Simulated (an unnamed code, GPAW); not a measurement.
# Cost against accuracy in the optics of SnI2 (model structure), part 2 of 2

Settings are changed, step by step, from a base run on SnI2 (model structure). The cell was made here by substitution or stacking, whether or not such a phase is known. The cell is first relaxed with the unnamed code.

GPAW 26.7.0; DFT, PBE, plane-wave PAW (GPAW data sets), scalar-relativistic, RPA, optical limit.

So far. Step 6 (Fewer bands): The static polarisability goes from 3.00 to 2.98 Å and the strongest peak goes from 3.95 to 3.96 eV.

### 8. Local-field cutoff, 20 eV

The size of the dielectric matrix is changed.

Input file df.py:

```python
from gpaw.response.df import DielectricFunction

df = DielectricFunction('full.gpw', frequencies={'type': 'nonlinear', 'domega0': 0.03, 'omega2': 8},
                        ecut=20,
                        eta=0.15,
                        nbands=64,
                        truncation='2D',
                        txt='df.txt')
for direction in ['z']:
    df.get_polarizability(xc='RPA', direction=direction, filename=f'df_{direction}.csv')
```

On the command line:

```sh
> OMP_NUM_THREADS=1 python df.py
```

Numbers of over 12 decimals in the logs are rounded to 6 here.

The program printed:

```text
Using integrator: PointIntegrator
NonLinearFrequencyDescriptor(from 0.000 to 39.674 eV, 434 points)
Nonperiodic BCs:  [False False  True]
Using integrator: PointIntegrator
NonLinearFrequencyDescriptor(from 0.000 to 39.674 eV, 434 points)
Nonperiodic BCs:  [False False  True]

Calculating chi0 body with:
    Ground state adapter containing:
    Number of spins: 1
    Number of kpoints: 324
    Number of irreducible kpoints: 37
    Number of completely occupied states: 14
    Number of partially occupied states: 14

    Linear response parametrization:
    q_c: [0.0, 0.0, 0.0]
[...]
Calculating chi0 optical extensions with:
    Ground state adapter containing:
    Number of spins: 1
    Number of kpoints: 324
    Number of irreducible kpoints: 37
    Number of completely occupied states: 14
    Number of partially occupied states: 14

    Linear response parametrization:
    Number of frequency points: 434
    Planewave cutoff: 20.0
    Number of bands: 64
    Number of planewaves: 81
    Broadening (eta): 0.15
Integrating chi0 head and wings.

Symmetries of q_c:
    Direct symmetries (Uq -> q): 6
    Indirect symmetries (TUq -> q): 6
In total 12 allowed symmetries.

37 groups of equivalent kpoints. 88.580247% reduction.

Integral kind: spectral function wings
```

The local-field cutoff is low, so local fields may not be converged.

The Im polarisability per area has structure finer than the step of the table below, so its rows give means over 0.5 eV, whole bins alone (the curve runs from 0 to 16.4 eV). Peaks (eV: height): base run 7.10: 0.375, 10.45: 0.414, 14.77: 0.918; local-field cutoff, 20 eV 7.10: 0.376, 10.38: 0.378, 14.77: 0.916.

The runs together. The Im polarisability per area by photon energy; means over each step:

| photon energy (eV) | base run (Å) | local-field cutoff, 20 eV (Å) |
| --- | --- | --- |
| 0.5 | 4.2e-4 | 4.3e-4 |
| 1.0 | 8.7e-4 | 8.9e-4 |
| 1.5 | 0.00140 | 0.00144 |
| 2.0 | 0.00226 | 0.00237 |
| 2.5 | 0.00551 | 0.00605 |
| 3.0 | 0.00649 | 0.00711 |
| 3.5 | 0.00866 | 0.00958 |
| 4.0 | 0.0140 | 0.0153 |
| 4.5 | 0.0210 | 0.0223 |
| 5.0 | 0.0172 | 0.0177 |
| 5.5 | 0.0238 | 0.0242 |
| 6.0 | 0.0411 | 0.0424 |
| 6.5 | 0.0822 | 0.0924 |
| 7.0 | 0.278 | 0.292 |
| 7.5 | 0.199 | 0.190 |
| 8.0 | 0.227 | 0.219 |
| 8.5 | 0.172 | 0.168 |
| 9.0 | 0.170 | 0.166 |
| 9.5 | 0.206 | 0.203 |
| 10.0 | 0.309 | 0.306 |
| 10.5 | 0.379 | 0.334 |
| 11.0 | 0.262 | 0.262 |
| 11.5 | 0.343 | 0.349 |
| 12.0 | 0.395 | 0.400 |
| 12.5 | 0.544 | 0.548 |
| 13.0 | 0.585 | 0.592 |
| 13.5 | 0.673 | 0.689 |
| 14.0 | 0.825 | 0.849 |
| 14.5 | 0.890 | 0.901 |
| 15.0 | 0.875 | 0.847 |
| 15.5 | 0.834 | 0.784 |
| 16.0 | 0.774 | 0.762 |

### 9. Coarser mesh, 12×12×1

A change of the response mesh tests the sum over the zone.

This step: DFT, PBE, plane-wave PAW (GPAW data sets), scalar-relativistic, bands at fixed density (GPAW 26.7.0).

Input file nscf.py:

```python
from ase.dft.bandgap import bandgap
from gpaw import GPAW, FermiDirac

calc = GPAW('gs.gpw').fixed_density(kpts={'size': (12, 12, 1), 'gamma': True}, nbands=70, convergence={'bands': 64},
                                    occupations=FermiDirac(0.001), txt='nscf.txt')
print('gap (eV)', bandgap(calc, output=None)[0])
print('direct gap (eV)', bandgap(calc, direct=True, output=None)[0])
print('top band over the Fermi level (eV)', min(calc.get_eigenvalues(kpt=k)[63] for k in range(len(calc.get_ibz_k_points()))) - calc.get_fermi_level())
calc.write('full.gpw', mode='all')
```

On the command line:

```sh
> OMP_NUM_THREADS=1 python nscf.py
```

The program printed:

```text
Diagonalizing LCAO Hamiltonian
Converting LCAO to pw mode
convergence criteria:
- Maximum integral of absolute [eigenst]ate change: 4e-08 eV^2 / valence electron
maximum number of iterations: 150

SCF iterations
|iter     |      energy | eigst |  dens |
|iter:   1||             | +3.58 |       |
|iter:   2||             | +2.17 |       |
|iter:   3||             | +1.21 |       |
[...]
|iter:  19||             | -7.09 |       |
|iter:  20||             | -7.31 |       |
|iter:  21||             | -7.50c|       |
SCF steps: 21
  __  _  _
 | _ |_)|_||  |
 |__||  | ||/\| - 26.7.0

Versions:
  Python: 3.12.14
  ASE:    3.29.0
  Numpy:  2.5.5
  Scipy:  1.18.1
  Libxc:  7.0.0

Input parameters:
  mode=PW(ecut=400.0),
  convergence={'bands': 64},
  gpts=array([24, 24, 90]),
  kpts=MonkhorstPack(size=(12, 12, 1), gamma=True),
  maxiter=150,
  nbands=70,
  occupations=Occupations(name='fermi-dirac', width=0.001, fixmagmom=False),
  parallel={},
  xc=XC(name='PBE')

--- standard output ---
gap (eV) 2.060057
direct gap (eV) 2.438855
top band over the Fermi level (eV) 16.408707
```

This step gave:

| Property | Result |
| --- | --- |
| gap on the k-mesh | 2.060 eV |
| direct gap on the mesh | 2.439 eV |

### 10. Dielectric function on the coarser mesh, 12×12×1

This step: DFT, PBE, plane-wave PAW (GPAW data sets), scalar-relativistic, RPA, optical limit (GPAW 26.7.0).

Input file df.py:

```python
from gpaw.response.df import DielectricFunction

df = DielectricFunction('full.gpw', frequencies={'type': 'nonlinear', 'domega0': 0.03, 'omega2': 8},
                        ecut=50,
                        eta=0.15,
                        nbands=64,
                        truncation='2D',
                        txt='df.txt')
for direction in ['x']:
    df.get_polarizability(xc='RPA', direction=direction, filename=f'df_{direction}.csv')
```

On the command line:

```sh
> OMP_NUM_THREADS=1 python df.py
```

The program printed:

```text
Using integrator: PointIntegrator
NonLinearFrequencyDescriptor(from 0.000 to 39.674 eV, 434 points)
Nonperiodic BCs:  [False False  True]
Using integrator: PointIntegrator
NonLinearFrequencyDescriptor(from 0.000 to 39.674 eV, 434 points)
Nonperiodic BCs:  [False False  True]

Calculating chi0 body with:
    Ground state adapter containing:
    Number of spins: 1
    Number of kpoints: 144
    Number of irreducible kpoints: 19
    Number of completely occupied states: 14
    Number of partially occupied states: 14

    Linear response parametrization:
    q_c: [0.0, 0.0, 0.0]
[...]
Calculating chi0 optical extensions with:
    Ground state adapter containing:
    Number of spins: 1
    Number of kpoints: 144
    Number of irreducible kpoints: 19
    Number of completely occupied states: 14
    Number of partially occupied states: 14

    Linear response parametrization:
    Number of frequency points: 434
    Planewave cutoff: 50.0
    Number of bands: 64
    Number of planewaves: 305
    Broadening (eta): 0.15
Integrating chi0 head and wings.

Symmetries of q_c:
    Direct symmetries (Uq -> q): 6
    Indirect symmetries (TUq -> q): 6
In total 12 allowed symmetries.

19 groups of equivalent kpoints. 86.805556% reduction.

Integral kind: spectral function wings
```

Numbers from this step:

```
static polarisability along x : 3.004 Å
```

The sum runs over mesh points 0.13 Å⁻¹ apart with no interpolation, so peaks are partly noise of the mesh and static values carry its error.

The runs together. Absorbance of the free sheet against photon energy; read off at these points:

| photon energy (eV) | base run (%) | dielectric function on the coarser mesh, 12×12×1 (%) |
| --- | --- | --- |
| 0.00 | 0 | 0 |
| 0.50 | 0.00877 | 0.00877 |
| 1.00 | 0.0396 | 0.0396 |
| 1.50 | 0.112 | 0.112 |
| 2.00 | 0.301 | 0.302 |
| 2.50 | 1.28 | 1.28 |
| 3.00 | 5.73 | 5.67 |
| 3.50 | 11.6 | 11.8 |
| 3.89 | 16.8 | 17.0 |
| 3.94 | 17.0 | 16.9 |
| 4.00 | 16.8 | 16.6 |
| 4.50 | 10.5 | 10.4 |
| 5.00 | 11.8 | 11.7 |
| 5.12 | 12.5 | 12.4 |
| 5.50 | 4.78 | 4.80 |
| 6.00 | 3.72 | 3.90 |
| 6.50 | 2.62 | 3.10 |
| 7.00 | 3.31 | 3.30 |
| 7.50 | 6.62 | 6.60 |
| 7.91 | 7.03 | 7.11 |
| 8.00 | 6.83 | 6.70 |
| 8.50 | 5.94 | 6.14 |
| 9.00 | 5.25 | 5.22 |
| 9.50 | 5.44 | 5.52 |
| 10.00 | 5.29 | 5.53 |
| 10.50 | 7.34 | 6.78 |
| 11.00 | 5.75 | 5.66 |
| 11.50 | 4.37 | 4.52 |
| 12.00 | 4.29 | 4.36 |
| 12.50 | 3.86 | 3.77 |
| 13.00 | 3.45 | 3.39 |
| 13.50 | 3.16 | 3.20 |
| 14.00 | 2.78 | 2.81 |
| 14.50 | 2.70 | 2.65 |
| 15.00 | 2.69 | 2.73 |
| 15.50 | 2.69 | 2.70 |
| 16.00 | 3.85 | 3.88 |

The static polarisability stays at 3.00 Å.

### 11. Runs side by side

Missteps, static runs and runs along another axis are left out of this table.

The series side by side:

| no. | run | static polarisability along x (Å) |
| --- | --- | --- |
| 1 | dielectric function, RPA | 3.004 |
| 2 | fewer bands | 2.975 |
| 3 | scissors of 0.5 eV | 2.714 |
| 4 | dielectric function on the coarser mesh, 12×12×1 (k not converged) | 3.004 |

### 12. Outcome

| Property | Result |
| --- | --- |
| static polarisability along x | 3.00 Å |
| strongest absorbance peak | 3.95 eV |
| peak absorbance | 17.0 % |

What this shows: The static polarisability moves most in “scissors of 0.5 eV” (-10 %). It changes by under 1 % in “fewer bands” and “dielectric function on the coarser mesh, 12×12×1”. In the base run the highest peak of the absorbance is 17.0 % of normally incident light, at 3.95 eV (E ∥ x, up to 16 eV). Across the runs of step 11 the static polarisability along x runs from 2.71 Å (scissors of 0.5 eV) to 3.00 Å (dielectric function, RPA). Excitons and phonon-assisted transitions are missing; PBE gaps are as a rule too small, which pulls the onset down and the polarisability up. Spin-orbit coupling is left out although heavy atoms are present. The sum runs over mesh points, so small or evenly spaced maxima can still be ripples of the mesh. The curves end at 16 eV, about where the summed bands run out. GPAW gives the polarisability directly, with the Coulomb interaction cut off across the sheet.

[Machine, clock and banner lines and Python warnings are left out of the logs.]

[Logs are printed without paths, hosts, clocks, repeated set-up lines and the standing remarks that a program may print on its own settings, such as how far it seeks lower states.]

[Hosts, paths, dates, database ids (printed as entryN), source tags and the programs' standing remarks are cut or masked in the printed files.]
